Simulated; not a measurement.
# V_N in GaN (F-43m), charge −1, part 2 of 2

Aim: the structure, spin and electronic states of V_N in GaN (F-43m) with charge −1. The model is a cell of 54 host atoms with 1 N taken out.

Plane-wave PAW DFT, r2SCAN; relaxation and single points of a defect supercell at fixed charge in a uniform background.

So far: Starting point; Relaxing the atoms, r2SCAN.

## Step 3: Single point on the relaxed structure

Level of this step: plane-wave PAW DFT, r2SCAN; single point of a charged defect supercell on the structure relaxed with r2SCAN; PAW set soft_1.

This run also reports how far each state near the gap is spread, and the spin density at the nuclei.

The input, qm1_M2.point/input.yaml:

```yaml
crystal:
  checkpoint: "../qm1_M2.relax.run"
  host: checkpoint
total_charge: -1
basis:
  ecutwfc: 500
  xc_grid: 2
hamiltonian:
  xc: r2scan
  pseudopotentials: { kind: paw, paw: { folder: soft_1 } }
kpoints:
  mp_grid: { grid: [2, 2, 2], shift: [0.5, 0.5, 0.5] }
magnetization:
  spin_polarized: true
  initial_magnetization: 2
  spin_locking: { lock_magnetization: hard }
scf:
  occupations: { method: fixed }
  max_iter: 60
output:
  forces: true
  eigenvalues: true
  charged_corrections:
    epsilon: 6.0
    static_epsilon: 10.56
    defect_position: [0.416667, 0.416667, 0.416667]
  eigenstates: { localisation: true }
  populations: true
  efg: {}
checkpoint:
  read: "../qm1_M2.relax.run"
  write: "../qm1_M2.point.run"
  compress: false
  write_wavefunctions: false
  write_every: 100000
```

The run is started by

```
$ dft run input.yaml --threads 4 --pin off --max-ram 15073MiB --backend cpu --events-out ev --progress --plain --runs-dir out
```

Numbers of over 12 decimals in the logs are rounded to 6 here.

Output:

```text
[...]
crystal.checkpoint: the structure is that of <dir>, a `relax` run, at its step 8: its result, under r2scan at a charge of -1 e; 53 atoms read, 0 with a starting moment; crystal.structure_sha256 for this input is
[...]
Crystal: 53 atoms, lattice volume = 614.353 Å³
Basis set: ecut = 500 eV, 15593 PW (Γ), exchange–correlation on 144×144×144 points (8 copies of the dense FFT grid, shifted against one another)
Bands: 295, of which v1, the nominal top of the filled ones, is band 241 counted from 1 (240 counted from 0)
Symmetry: 1 space group operations
[...]
k-points: 4 of 8 (time reversal used)
[...]
Stability of the state it starts from, as read at its close in the collinear treatment: not read, because the mixer in use, unlike msr1, does not test its closes by its own steps (another_mixer); its run was given moments
Starting moments: Σ|m| = 2 μB on 53 of 53 sites; this step starts from the density that it was given
[...]
SCF iter   1: F=—  HF=-112360.992603 eV  |F-HF|=—  |Δ(HF+E_count)|=         —  Δρ=5.96e-7 (↑5.96e-7 ↓5.22e-7)  dr2=6.57e-9  dr2_τ=2.57e-11  dr2_m=3.29e-11  M=2.000 μB ∫|m|=2.186 μB  β_m=1.20  ethr=4.32e-12  ⟨swp⟩=3.5  Hψ=5828  notcnv=0
[...]
SCF iter   2: F=-112360.992603 eV  HF=-112360.992603 eV  |F-HF|=4.99e-9  |Δ(HF+E_count)|=   4.86e-9  Δρ=4.45e-7 (↑4.45e-7 ↓4.25e-7)  dr2=4.25e-9  dr2_τ=1.42e-11  dr2_m=3.06e-12  M=2.000 μB ∫|m|=2.186 μB  ethr=1.36e-12  ⟨swp⟩=2.0  Hψ=4318  notcnv=0
SCF 1 converged in 2 iterations: F = -112360.992603 eV  dr2 = 4.25e-9
[...]
this state was not tested for a lower state beside it, because the mixer in use, unlike msr1, does not test its closes by its own steps (another_mixer; see scf.mixing.algorithm and scf.lower_state_search)
SCF converged after 2 iterations
Magnetization: 2.0000 μB (242.0000 up, 240.0000 down)
Absolute magnetization: 2.1412 μB (∫|ρ↑−ρ↓|, with the PAW one-centre terms)
[...]
Per-site moments (μB) at R_I (Å): [(0.000354052, 0.802996), (0.00409747, 0.803029), (0.00553418, 0.800992), [... 50 left out ...]
Free energy (F): -112360.992603 eV
[...]
Internal energy: -112360.992603 eV  (E = F + TS)
E sigma→0 (E₀):  -112360.992603 eV
Fermi energy:    12.161205 (↑ 12.182815, ↓ 9.162420) eV
[...]
--- Forces (eV/Å), atoms counted from 1 ---
  atom   1  Ga     0.00209587     0.00365269     0.00211910
  atom   2  N     -0.00110424    -0.00110832     0.00149261
  [... 9 atoms left out ...]
  atom  12  N     -0.00470207    -0.00308584     0.00503105
  [... 3 atoms left out ...]
  atom  16  N     -0.00000955    -0.00415203     0.00248921
  [... 5 atoms left out ...]
  atom  22  N     -0.00389275     0.00121002    -0.00703161
  [... 1 atom left out ...]
  atom  24  N      0.00400667    -0.00346881    -0.00195564
  [... 2 atoms left out ...]
  atom  27  Ga    -0.00274554     0.00078203    -0.00817932
  atom  28  Ga    -0.00067426     0.00073729     0.00551490
  [... 3 atoms left out ...]
  atom  32  Ga     0.01366819     0.01463924     0.01125420
  atom  33  N     -0.00326402    -0.01092211    -0.00128614
  [... 9 atoms left out ...]
  atom  43  N      0.00537258    -0.00333389     0.00094303
  atom  44  Ga     0.00436614     0.00101347    -0.00189693
  [... 9 atoms left out ...]
  max |Σ_I F_I| component: 3.07e-3 eV/Å
--- PAW observables at the nuclei: V_zz in 10²¹ V/m², potentials from the cell's mean, atoms counted from 1 ---
  [... 22 lines on atoms farther from the defect left out ...]
  atom  12  N  V_zz =    +1.622152   η = 0.2524   by run symmetry: allowed
            electrostatic potential = -517.658018 V   contact ρ = 1413.024713 e/Å³   contact ρ_s (e/Å³): all electrons +0.369660, valence +0.355447
  [... 6 lines on atoms farther from the defect left out ...]
  atom  16  N  V_zz =    +0.686888   η = 0.6303   by run symmetry: allowed
[...]
atom  22  N  V_zz =    +0.367238   η = 0.9192   by run symmetry: allowed
[...]
atom  24  N  V_zz =    +0.658249   η = 0.7789   by run symmetry: allowed
[...]
atom  27  Ga V_zz =    +1.224707   η = 0.1892   by run symmetry: allowed
[...]
atom  28  Ga V_zz =    +3.955911   η = 0.6208   by run symmetry: allowed
[...]
atom  32  Ga V_zz =    +2.484985   η = 0.0998   by run symmetry: allowed
[...]
atom  33  N  V_zz =    +0.370583   η = 0.8107   by run symmetry: allowed
[...]
atom  43  N  V_zz =    +1.620099   η = 0.2530   by run symmetry: allowed
[...]
atom  44  Ga V_zz =    +3.914536   η = 0.6524   by run symmetry: allowed
[...]
--- Charged-cell corrections in eV (Makov–Payne, q = -1.000 e, ε = 6.000 of the electrons, 10.560 with the ions) ---
[...]
E_corr1          = +0.407697  (monopole, q²α_M/2εL)
  F Makov-Payne    = n/a  (the rows are of the electrons' constant alone; dft place-levels tells what screens the charge)
[...]
--- Band table (eV; the first three rows and the last of 8) ---
[...]
[... further k-points left out ...]
--- Löwdin populations: 53 sites ---
  site symbol       q [e]    m [muB]
     0     Ga     12.1781     0.0013
     1      N      5.8147     0.0044
  [... 9 atoms left out ...]
    11      N      5.7944     0.0071
  [... 3 atoms left out ...]
    15      N      5.8037     0.0487
  [... 5 atoms left out ...]
    21      N      5.8064     0.0645
  [... 1 atom left out ...]
    23      N      5.8068     0.0521
  [... 2 atoms left out ...]
    26     Ga     12.5144     0.3688
    27     Ga     12.4588     0.2203
  [... 3 atoms left out ...]
    31     Ga     12.4849     0.3108
    32      N      5.8078     0.0640
  [... 9 atoms left out ...]
    42      N      5.7943     0.0070
    43     Ga     12.4598     0.2231
  [... 9 atoms left out ...]
  spilling = 0.001704 (of n_electrons = 482.000000)
```

Run time: 73 s. Hardware: 4 threads of Intel Xeon 6975P-C (Granite Rapids), shared host; peak memory 4.7 GiB.

States next to the filling edge at the first k-point, on the run's own zero (eigenstates.tsv). The participation number counts the atoms that a state is spread over, of 53; bands count from 0.

```csv
spin,band,energy (eV),occupation,participation,largest share on,share
down,234,8.567,1.00,30.5,N16,0.05
down,235,8.760,1.00,29.5,N53,0.06
down,236,8.764,1.00,30.4,N53,0.06
down,237,8.805,1.00,30.6,Ga28,0.06
down,238,9.159,1.00,31.0,N22,0.04
down,239,9.162,1.00,31.3,N37,0.04
down,240,12.205,0.00,40.4,Ga27,0.08
down,241,12.864,0.00,19.8,Ga27,0.16
down,242,13.053,0.00,10.7,Ga32,0.24
down,243,13.106,0.00,10.9,Ga44,0.19
down,244,13.922,0.00,48.8,Ga7,0.03
up,236,8.707,1.00,31.1,N53,0.06
up,237,8.719,1.00,30.1,N43,0.06
up,238,9.119,1.00,30.9,N6,0.05
up,239,9.120,1.00,30.9,N37,0.05
up,240,11.617,1.00,12.0,Ga27,0.22
up,241,12.183,1.00,10.8,Ga32,0.23
up,242,12.518,0.00,46.6,Ga27,0.06
up,243,12.715,0.00,10.5,Ga44,0.18
up,244,13.727,0.00,42.2,Ga44,0.05
up,245,13.890,0.00,48.4,Ga32,0.04
up,246,14.014,0.00,48.6,Ga52,0.03
```

Under r2SCAN at the first k-point of a 2×2×2 shifted mesh, the highest filled state is spin up, spread over 11 of 53 atoms, and the lowest empty one, 0.02 eV above it, is spin down, spread over 40 of 53 atoms.

Valence electrons by atom (Löwdin), nearest atoms first, with the excess over far atoms of the same element, which can also hold differences between inequivalent host sites (the log counts sites from 0):

```
atom  distance from the centre (Å)  electrons  excess
Ga28                          1.79     12.459   0.277
Ga44                          1.80     12.460   0.278
Ga32                          1.84     12.485   0.303
Ga27                          1.86     12.514   0.333
 N12                          3.12      5.794  -0.021
 N43                          3.13      5.794  -0.021
 N33                          3.18      5.808  -0.008
 N16                          3.19      5.804  -0.012
```

The largest moments in the atoms' spheres: Ga27 0.08, Ga32 0.07, N10 0.06, N45 0.06, N26 0.06, N29 0.06 μB.

Isotropic hyperfine couplings from the contact spin densities (Fermi contact term with core polarisation, no dipolar part), the largest:

| atom | isotope | distance from the centre (Å) | contact spin density (e/Å³) | A (MHz) |
| --- | --- | --- | --- | --- |
| Ga27 | 69Ga | 1.86 | 14.9 | 1188.2 |
| Ga32 | 69Ga | 1.84 | 12.2 | 971.4 |
| Ga44 | 69Ga | 1.80 | 7.27 | 579.8 |
| Ga28 | 69Ga | 1.79 | 7.12 | 567.2 |
| Ga21 | 69Ga | 4.90 | 1.16 | 92.2 |
| Ga3 | 69Ga | 4.90 | 1.00 | 79.7 |
| Ga19 | 69Ga | 4.89 | 0.995 | 79.3 |
| Ga9 | 69Ga | 4.90 | 0.953 | 76.0 |
| Ga25 | 69Ga | 4.89 | 0.944 | 75.3 |
| Ga7 | 69Ga | 4.90 | 0.845 | 67.4 |

From the caveats of place-levels on the r2SCAN run of this state at a 2×2×2 shifted mesh, each cut to its opening words:

- charge −1 (2 μB): flagged: stability check not made

## Step 4: Outcome

* charge: −1
* total moment: 2.00 μB, locked in the input
* energy over the lowest state of this charge, uncorrected: 0.36 eV
* energy gained in the first finished relaxation of this state as set up: 1.41 eV, from the randomly displaced start
* largest displacement from the ideal sites: 0.18 Å
* atoms nearest to the centre: Ga 1.79, Ga 1.80, Ga 1.84, Ga 1.86, N 3.12, N 3.13, N 3.18, N 3.19 Å
* highest filled state at the first k-point: spin up, spread over 11 of 53 atoms
* lowest empty state at the first k-point: 0.02 eV above it, spin down, spread over 40 of 53 atoms

**Reading.** At charge −1 the cell relaxes by 1.41 eV from its start (a figure that depends in part on that start) in its first finished relaxation; after the last one (r2SCAN) atoms stand up to 0.18 Å from the ideal sites; at the first k-point the highest filled state is spread over 11 of 53 atoms and the lowest empty one lies 0.02 eV above it. place-levels (r2SCAN) holds charge −1 at 0 μB (lowest) and 2 μB (0.35 eV over the lowest), and puts (0/−1) at 2.64 eV (with band filling) above the valence top, with a gap of 2.17 eV. Another run of this charge, with another spin or start, lies 0.36 eV lower under r2SCAN at a 2×2×2 shifted mesh, so this is not the ground state. The energy fell by 1.412 eV from the randomly displaced start; against the sites as typed, Ga28 ends farthest off, by 0.18 Å, once the mean shift is taken out. Under r2SCAN the spin or a carrier reads as spread out; as far as it is, those hyperfine couplings shrink as the cell grows and aren't those of a centre alone. What this leaves open: r2SCAN makes the gap too small and tends to spread out bound carriers.

[Logs are printed without paths, hosts, clocks, repeated set-up lines and the standing remarks that a program may print on its own settings, such as how far it seeks lower states.]

[Hosts, paths, dates, database ids (printed as entryN), source tags and the programs' standing remarks are cut or masked in the printed files.]

[A defect's name tells the site on which it was built; relaxed atoms can leave that site.]

[For some hosts the program warned that the k-mesh of the response run may be too coarse for force constants and the static dielectric constant; such warnings are not shown here.]
